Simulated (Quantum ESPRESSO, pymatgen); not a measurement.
## How much do settings move the PBE cell of LiNbO3?

A determination of LiNbO3 (doi:10.1107/S0108768193012820, 1994; from the Crystallography Open Database) has the symmetry R3c by its coordinates and, in the standard setting, a = 5.1513 Å, c = 13.8654 Å, at 300 K. Of 4 other database entries left by a screen for date, conditions and known doubts (one for each paper, copies merged, outliers from papers on other subjects dropped), 4 agree within 0.3 % on the edges; their volumes differ by -0.6 to 0.0 %. The database also has entries of this formula in R-3c and R-3, which weren't examined. The runs start from another database entry of the same phase, not among these (a = 5.1516 Å, c = 13.8690 Å). The calculations give a static lattice, without the thermal and zero-point expansion that the measured cell holds, so a cell somewhat smaller than measured can be the better one. Before PBE is judged against this, how far do numerical settings move its result?

Calculated with Quantum ESPRESSO 7.5; plane-wave DFT, scalar-relativistic, without spin-orbit coupling; levels PBE, program as each step says.

## Step 1: Set-up

Symmetry: R3c, No. 161, trigonal system. The conventional cell has a = 5.152 Å, b = 5.152 Å, c = 13.869 Å, α = 90.00°, β = 90.00°, γ = 120.00°. Li has 6 O at 2.07 to 2.24 Å nearest. Nearest to Nb lie 6 O at 1.88 to 2.13 Å. Nearest to O lie 2 Nb at 1.88 to 2.13 Å and 2 Li at 2.07 to 2.24 Å. Farther neighbours and most contacts between anions are not listed.

Coordinates:

```cif
data_structure
_symmetry_space_group_name_H-M 'R3c:H'
_symmetry_Int_Tables_number 161
_cell_length_a 5.1516
_cell_length_b 5.1516
_cell_length_c 13.8690
_cell_angle_alpha 90.000
_cell_angle_beta 90.000
_cell_angle_gamma 120.000
_cell_volume 318.76
loop_
_atom_site_label
_atom_site_type_symbol
_atom_site_symmetry_multiplicity
_atom_site_Wyckoff_symbol
_atom_site_fract_x
_atom_site_fract_y
_atom_site_fract_z
_atom_site_occupancy
Li1 Li 6 a 0.66667 0.33333 0.05183 1
Nb1 Nb 6 a 0.66667 0.33333 0.33328 1
O1 O 18 b 0.01050 0.38222 0.26991 1
```

## Step 2: PBE, the base run (Quantum ESPRESSO, GBRV 1.5 ultrasoft)

PBE is the base level; it sets the cell against which the other runs are read. The cutoff is 544 eV.

Input file pw.in:

```
&control
  calculation = 'vc-relax'
  pseudo_dir = './'
  outdir = './tmp'
  disk_io = 'none'
  tstress = .true.
  tprnfor = .true.
  forc_conv_thr = 3.89e-04
  etot_conv_thr = 1.0e-4
  nstep = 60
/
&system
  ibrav = 0
  nat = 10
  ntyp = 3
  ecutwfc = 40
  ecutrho = 240
  occupations = 'smearing'
  smearing = 'fd'
  degauss = 0.00367
/
&electrons
  conv_thr = 5.0e-08
  mixing_beta = 0.4
  electron_maxstep = 120
/
&ions
/
&cell
  press_conv_thr = 0.15
/
ATOMIC_SPECIES
  Li 6.940 li_pbe_v1.4.uspp.F.UPF
  Nb 92.906 nb_pbe_v1.uspp.F.UPF
  O 15.999 o_pbe_v1.2.uspp.F.UPF
CELL_PARAMETERS angstrom
  2.57580000 1.48713882 4.62300000
  -2.57580000 1.48713882 4.62300000
  0.00000000 -2.97427765 4.62300000
ATOMIC_POSITIONS crystal
  Li 0.28150000 0.28150000 0.28150000
  Li 0.78150000 0.78150000 0.78150000
  Nb 0.00005500 0.00005500 0.00005500
  Nb 0.50005500 0.50005500 0.50005500
  O 0.11231000 0.35836000 0.71959000
  O 0.71959000 0.11231000 0.35836000
  O 0.35836000 0.71959000 0.11231000
  O 0.21959000 0.85836000 0.61231000
  O 0.85836000 0.61231000 0.21959000
  O 0.61231000 0.21959000 0.85836000
K_POINTS automatic
  6 6 6 0 0 0
```

Command:

```
$ OMP_NUM_THREADS=1 mpirun -n 4 pw.x -nk 4 -in pw.in > pw.x.log
```

Output:

```text
Program PWSCF v.7.5 starts

     This program is part of the open-source Quantum ESPRESSO suite
     for quantum simulation of materials; please cite
         "P. Giannozzi et al., J. Phys.:Condens. Matter 21 395502 (2009);
         "P. Giannozzi et al., J. Phys.:Condens. Matter 29 465901 (2017);
         "P. Giannozzi et al., J. Chem. Phys. 152 154105 (2020);
          URL
     in publications or presentations arising from this work. More details at

     Parallel version (MPI & OpenMP), running on       4 processor cores
     Number of MPI processes:                 4
     Threads/MPI process:                     1

     MPI processes distributed on     1 nodes
     18909 MiB available memory on the printing compute node when the environment starts

     Current dimensions of program PWSCF are:
     Max number of different atomic species (ntypx) = 10
     Max number of k-points (npk) =  40000
     Max angular momentum in pseudopotentials (lmaxx) =  4
     Message from routine setup:
     using ibrav=0 with symmetry is DISCOURAGED, use correct ibrav instead

     K-points division:     npool     =       4
     Subspace diagonalization in iterative solution of the eigenvalue problem:
     a serial algorithm will be used

     G-vector sticks info
     --------------------
     sticks:   dense  smooth     PW     G-vecs:    dense   smooth      PW
     Sum        1701    1131    343                45037    24515    4105

     Using Slab Decomposition

     bravais-lattice index     =            0
     lattice parameter (alat)  =      10.3881  a.u.
     unit-cell volume          =     717.0268 (a.u.)^3
     number of atoms/cell      =           10
     number of atomic types    =            3
     number of electrons       =        68.00
     number of Kohn-Sham states=           41
     kinetic-energy cutoff     =      40.0000  Ry
     charge density cutoff     =     240.0000  Ry
     scf convergence threshold =      5.0E-08
     mixing beta               =       0.4000
     number of iterations used =            8  plain     mixing
     energy convergence thresh.=      1.0E-04
     force convergence thresh. =      3.9E-04
     press convergence thresh. =      1.5E-01
     Exchange-correlation= SLA  PW   PBE  PBE
                           (   1   4   3   4   0   0   0)
     nstep                     =           60

     celldm(1)=  10.388073  celldm(2)=   0.000000  celldm(3)=   0.000000
     celldm(4)=   0.000000  celldm(5)=   0.000000  celldm(6)=   0.000000

     crystal axes: (cart. coord. in units of alat)
               a(1) = (   0.468572   0.270530   0.840984 )
               a(2) = (  -0.468572   0.270530   0.840984 )
               a(3) = (   0.000000  -0.541060   0.840984 )

     reciprocal axes: (cart. coord. in units 2 pi/alat)
               b(1) = (  1.067073  0.616075  0.396361 )
               b(2) = ( -1.067073  0.616075  0.396361 )
               b(3) = (  0.000000 -1.232149  0.396361 )

     PseudoPot. # 1 for Li read from file:
     ./li_pbe_v1.4.uspp.F.UPF
     Pseudo is Ultrasoft, Zval =  3.0
     Generated by new atomic code, or converted to UPF format
     Using radial grid of  751 points,  5 beta functions with:
                l(1) =   0
                l(2) =   0
                l(3) =   0
                l(4) =   1
                l(5) =   1
     Q(r) pseudized with 10 coefficients,  rinner =    1.150   1.150   1.150

     PseudoPot. # 2 for Nb read from file:
     ./nb_pbe_v1.uspp.F.UPF
     Pseudo is Ultrasoft + core correction, Zval = 13.0
     Generated by new atomic code, or converted to UPF format
     Using radial grid of  887 points,  6 beta functions with:
                l(1) =   0
                l(2) =   0
                l(3) =   1
                l(4) =   1
                l(5) =   2
[...]
Q(r) pseudized with  6 coefficients,  rinner =    1.000   1.000   1.000
                                                       1.000   1.000

     PseudoPot. # 3 for O  read from file:
     ./o_pbe_v1.2.uspp.F.UPF
     Pseudo is Ultrasoft + core correction, Zval =  6.0
     Generated by new atomic code, or converted to UPF format
     Using radial grid of  737 points,  5 beta functions with:
[...]
Q(r) pseudized with  8 coefficients,  rinner =    0.900   0.900   0.900
                                                       0.900   0.900

     atomic species   valence    mass     pseudopotential
     Li                3.00     6.94000     Li( 1.00)
     Nb               13.00    92.90600     Nb( 1.00)
     O                 6.00    15.99900     O ( 1.00)

      6 Sym. Ops. (no inversion) found ( 3 have fractional translation)

   Cartesian axes

     site n.     atom                  positions (alat units)
         1        Li     tau(   1) = (   0.0000000  -0.0000000   0.7102110  )
         2        Li     tau(   2) = (  -0.0000000  -0.0000000   1.9716871  )
         3        Nb     tau(   3) = (  -0.0000000  -0.0000000   0.0001388  )
         4        Nb     tau(   4) = (   0.0000000  -0.0000000   1.2616148  )
         5        O      tau(   5) = (  -0.1152921  -0.2620110   1.0009897  )
         6        O      tau(   6) = (   0.2845542   0.0311596   1.0009897  )
[...]
Pseudo is Ultrasoft + core correction, Zval = 13.0
     Generated by new atomic code, or converted to UPF format
     Using radial grid of  887 points,  6 beta functions with:
[...]
Q(r) pseudized with  6 coefficients,  rinner =    1.000   1.000   1.000
                                                       1.000   1.000

     PseudoPot. # 3 for O  read from file:
     ./o_pbe_v1.2.uspp.F.UPF
     Pseudo is Ultrasoft + core correction, Zval =  6.0
     Generated by new atomic code, or converted to UPF format
     Using radial grid of  737 points,  5 beta functions with:
                l(1) =   0
                l(2) =   0
                l(3) =   1
                l(4) =   1
                l(5) =   2
     Q(r) pseudized with  8 coefficients,  rinner =    0.900   0.900   0.900
                                                       0.900   0.900

     atomic species   valence    mass     pseudopotential
     Li                3.00     6.94000     Li( 1.00)
     Nb               13.00    92.90600     Nb( 1.00)
     O                 6.00    15.99900     O ( 1.00)

      6 Sym. Ops. (no inversion) found ( 3 have fractional translation)

   Cartesian axes

     site n.     atom                  positions (alat units)
         1        Li     tau(   1) = (  -0.0000000  -0.0000000   0.7180538  )
         2        Li     tau(   2) = (  -0.0000000  -0.0000000   1.9929800  )
         3        Nb     tau(   3) = (   0.0000000  -0.0000000   0.0009072  )
         4        Nb     tau(   4) = (   0.0000000  -0.0000000   1.2758333  )
         5        O      tau(   5) = (  -0.1168813  -0.2654014   1.0113166  )
         6        O      tau(   6) = (   0.2882850   0.0314785   1.0113166  )
         7        O      tau(   7) = (  -0.1714037   0.2339229   1.0113166  )
         8        O      tau(   8) = (  -0.3007649  -0.0386838   1.4362919  )
         9        O      tau(   9) = (   0.1168813   0.2798119   1.4362919  )
        10        O      tau(  10) = (   0.1838836  -0.2411281   1.4362919  )

     number of k points=    32  Fermi-Dirac smearing, width (Ry)=  0.0037
     [... k-point list left out ...]

     Dense  grid:    46183 G-vectors     FFT dimensions: (  54,  54,  54)

     Smooth grid:    25103 G-vectors     FFT dimensions: (  48,  48,  48)

     Estimated max dynamical RAM per process >     101.16 MB

     Estimated total dynamical RAM >     370.83 MB

     Check: negative core charge=   -0.000004

     Initial potential from superposition of free atoms

     starting charge      67.0930, renormalised to      68.0000
     Starting wfcs are   60 randomized atomic wfcs

[...]
per-process dynamical memory:    79.7 Mb

     Self-consistent Calculation

[...]
c_bands:  1 eigenvalues not converged
     c_bands:  1 eigenvalues not converged
[...]
total energy              =    -459.63114652 Ry
[...]
iteration #  9     ecut=    40.00 Ry     beta= 0.40
     Davidson diagonalization with overlap
     ethr =  4.01E-08,  avg # of iterations =  2.0

     total cpu time spent up to now is      246.6 secs

     total energy              =    -459.63115190 Ry
     estimated scf accuracy    <       0.00000018 Ry

     iteration # 10     ecut=    40.00 Ry     beta= 0.40
     Davidson diagonalization with overlap
     c_bands:  1 eigenvalues not converged
     ethr =  2.62E-10,  avg # of iterations =  7.0

     total cpu time spent up to now is      250.9 secs

     total energy              =    -459.63115212 Ry
     estimated scf accuracy    <       0.00000034 Ry

     iteration # 11     ecut=    40.00 Ry     beta= 0.40
     Davidson diagonalization with overlap
     ethr =  2.62E-10,  avg # of iterations =  2.4

     total cpu time spent up to now is      253.8 secs

     total energy              =    -459.63115219 Ry
     estimated scf accuracy    <          9.6E-09 Ry

     iteration # 12     ecut=    40.00 Ry     beta= 0.40
     Davidson diagonalization with overlap
     ethr =  1.41E-11,  avg # of iterations =  3.2

     total cpu time spent up to now is      256.9 secs

     total energy              =    -459.63115220 Ry
     estimated scf accuracy    <          8.3E-10 Ry

     iteration # 13     ecut=    40.00 Ry     beta= 0.40
     Davidson diagonalization with overlap
     ethr =  1.22E-12,  avg # of iterations =  3.2

     total cpu time spent up to now is      259.9 secs

     End of self-consistent calculation
     [... eigenvalues left out ...]
     the Fermi energy is     8.4619 ev

!    total energy              =    -459.63115220 Ry
     estimated scf accuracy    <          2.7E-10 Ry
     smearing contrib. (-TS)   =      -0.00000000 Ry
     internal energy E=F+TS    =    -459.63115220 Ry

     The total energy is F=E-TS. E is the sum of the following terms:
     one-electron contribution =    -153.94163532 Ry
     hartree contribution      =     107.83799747 Ry
     xc contribution           =     -87.57625434 Ry
     ewald contribution        =    -325.95126001 Ry

     convergence has been achieved in  13 iterations

     Forces acting on atoms (cartesian axes, Ry/au):

[...]
atom    6 type  3   force =     0.00003144   -0.00003145   -0.00003605
     atom    7 type  3   force =     0.00001152    0.00004296   -0.00003605
     atom    8 type  3   force =    -0.00001152    0.00004296   -0.00003605
     atom    9 type  3   force =     0.00004296   -0.00001150   -0.00003605
     atom   10 type  3   force =    -0.00003144   -0.00003145   -0.00003605

     Total force =     0.000189     Total SCF correction =     0.000019
     SCF correction compared to forces is large: reduce conv_thr to get better values

     Computing stress (Cartesian axis) and pressure

          total   stress  (Ry/bohr**3)                   (kbar)     P=        0.33
   0.00000218   0.00000000   0.00000000            0.32        0.00        0.00
   0.00000000   0.00000218   0.00000000            0.00        0.32        0.00
   0.00000000   0.00000000   0.00000239            0.00        0.00        0.35

     Message from routine punch:
     Nothing written, as per user request (disk_io='none')

     [... timings left out ...]
=------------------------------------------------------------------------------=
   JOB DONE.
=------------------------------------------------------------------------------=
```

The job ended after 4.4 min (4 MPI ranks of Arm Neoverse V1, shared host; peak memory 0.53 GiB; 17 min of CPU time).

The steps of the relaxation:

| step | energy less that of the first step (eV) | largest force (eV/Å) | volume (Å³) |
| --- | --- | --- | --- |
| 1 | 0.0000 | 0.2231 | 106.25 |
| 2 | -0.0330 | 0.2167 | 108.92 |
| 3 | -0.0382 | 0.1038 | 108.63 |
| 4 | -0.0403 | 0.0227 | 108.76 |
| 5 | -0.0407 | 0.0128 | 108.97 |
| 6 | -0.0408 | 0.0078 | 109.06 |
| 7 | -0.0408 | 0.0052 | 109.06 |
| 8 | -0.0408 | 0.0032 | 109.06 |
| 9 | -0.0408 | 0.0025 | 109.05 |
| 10 | -0.0408 | 0.0019 | 109.04 |
| 11 | -0.0418 | 0.0023 | 109.04 |

| conventional cell, symmetrised | before | after | change |
| --- | --- | --- | --- |
| a (Å) | 5.152 | 5.191 | +0.8 % |
| b (Å) | 5.152 | 5.191 | +0.8 % |
| c (Å) | 13.869 | 14.017 | +1.1 % |
| volume (Å³/atom) | 10.63 | 10.90 | +2.6 % |

The relaxed structure:

```cif
data_structure
_symmetry_space_group_name_H-M 'P 1'
_symmetry_Int_Tables_number 1
_cell_length_a 5.5509
_cell_length_b 5.5509
_cell_length_c 5.5509
_cell_angle_alpha 55.756
_cell_angle_beta 55.756
_cell_angle_gamma 55.756
_cell_volume 109.04
loop_
_atom_site_label
_atom_site_type_symbol
_atom_site_fract_x
_atom_site_fract_y
_atom_site_fract_z
_atom_site_occupancy
Li1 Li 0.28161 0.28161 0.28161 1
Li2 Li 0.78161 0.78161 0.78161 1
Nb3 Nb 0.00036 0.00036 0.00036 1
Nb4 Nb 0.50036 0.50036 0.50036 1
O5 O 0.11059 0.35813 0.72114 1
O6 O 0.72114 0.11059 0.35813 1
O7 O 0.35813 0.72114 0.11059 1
O8 O 0.22114 0.85813 0.61059 1
O9 O 0.85813 0.61059 0.22114 1
O10 O 0.61059 0.22114 0.85813 1
```

Quantum ESPRESSO ends a cell relaxation with one calculation on a basis chosen anew, whose energy isn't comparable with those of the walk. The program keeps the symmetry of the start, so no distortion to lower symmetry was tested.

Conventional cell: a = 5.1912 Å (+0.77 %), c = 14.0169 Å (+1.09 %); volume 10.904 Å³ an atom.

PBE: volume error +2.7 %.

## Step 3: PBE, k-mesh 3×3×3

This run takes the base input with another k-mesh, to see whether the cell has converged in Brillouin-zone sampling.

pw.in, as its differences from that of step 2:

```diff
@@ -51,2 +51,2 @@
 K_POINTS automatic
-  6 6 6 0 0 0
+  3 3 3 0 0 0
```

Output:

```text
[banner, memory and clock lines left out]
Program PWSCF v.7.5 starts

          URL

     Message from routine setup:
     using ibrav=0 with symmetry is DISCOURAGED, use correct ibrav instead

     G-vector sticks info

     bravais-lattice index     =            0
     lattice parameter (alat)  =      10.3881  a.u.
     unit-cell volume          =     717.0268 (a.u.)^3
     number of atoms/cell      =           10
[...]
Total force =     0.000233     Total SCF correction =     0.000021

     Computing stress (Cartesian axis) and pressure

          total   stress  (Ry/bohr**3)                   (kbar)     P=        0.33
[...]
0.00000000   0.00000225   0.00000000            0.00        0.33        0.00
   0.00000000   0.00000000   0.00000215            0.00        0.00        0.32

     Message from routine punch:
     Nothing written, as per user request (disk_io='none')

     [... timings left out ...]
[key lines of the parts left out:]
!    total energy              =    -459.63104028 Ry
the Fermi energy is     8.7416 ev
convergence has been achieved in  12 iterations
```

Run time: 81 s. Hardware: 4 MPI ranks; peak memory 0.47 GiB; 5.4 min of CPU time.

Conventional cell: a = 5.1908 Å (+0.77 %), c = 14.0198 Å (+1.11 %); volume 10.905 Å³ an atom.

PBE, k-mesh 3×3×3: volume error +2.7 %, against +2.7 % for PBE; the edges move by 0.02 % at most.

## Step 4: PBE, cutoff 735 eV

This run takes the base input with another plane-wave cutoff, for wavefunctions and density alike. Stress converges more slowly with the basis than energy does, so cells feel a low cutoff first.

pw.in, as its differences from that of step 3:

```diff
@@ -15,4 +15,4 @@
   ntyp = 3
-  ecutwfc = 40
-  ecutrho = 240
+  ecutwfc = 54
+  ecutrho = 324
   occupations = 'smearing'
@@ -51,2 +51,2 @@
 K_POINTS automatic
-  3 3 3 0 0 0
+  6 6 6 0 0 0
```

Output:

```text
[banner, memory and clock lines left out]
Program PWSCF v.7.5 starts

          URL

     Message from routine setup:
     using ibrav=0 with symmetry is DISCOURAGED, use correct ibrav instead

     G-vector sticks info

     bravais-lattice index     =            0
     lattice parameter (alat)  =      10.3881  a.u.
     unit-cell volume          =     717.0268 (a.u.)^3
     number of atoms/cell      =           10
[...]
SCF correction compared to forces is large: reduce conv_thr to get better values

     Computing stress (Cartesian axis) and pressure

          total   stress  (Ry/bohr**3)                   (kbar)     P=        0.36
[...]
0.00000000   0.00000251   0.00000000            0.00        0.37        0.00
   0.00000000   0.00000000   0.00000235            0.00        0.00        0.35

     Message from routine punch:
     Nothing written, as per user request (disk_io='none')

     [... timings left out ...]
[key lines of the parts left out:]
!    total energy              =    -459.63554199 Ry
the Fermi energy is     8.5073 ev
convergence has been achieved in  12 iterations
```

The job ended after 6.9 min (4 MPI ranks; peak memory 0.84 GiB; 28 min of CPU time).

Conventional cell: a = 5.1866 Å (+0.68 %), c = 14.0077 Å (+1.03 %); volume 10.878 Å³ an atom.

PBE, cutoff 735 eV: volume error +2.4 %, against +2.7 % for PBE; the edges move by 0.09 % at most.

(Part 1 of 2 ends here.)

[Logs are printed without paths, hosts, clocks, repeated set-up lines and the standing remarks that a program may print on its own settings, such as how far it seeks lower states.]

[Hosts, paths, dates, database ids (printed as entryN), source tags and the programs' standing remarks are cut or masked in the printed files.]

[Quantum ESPRESSO's closing line is left out.]
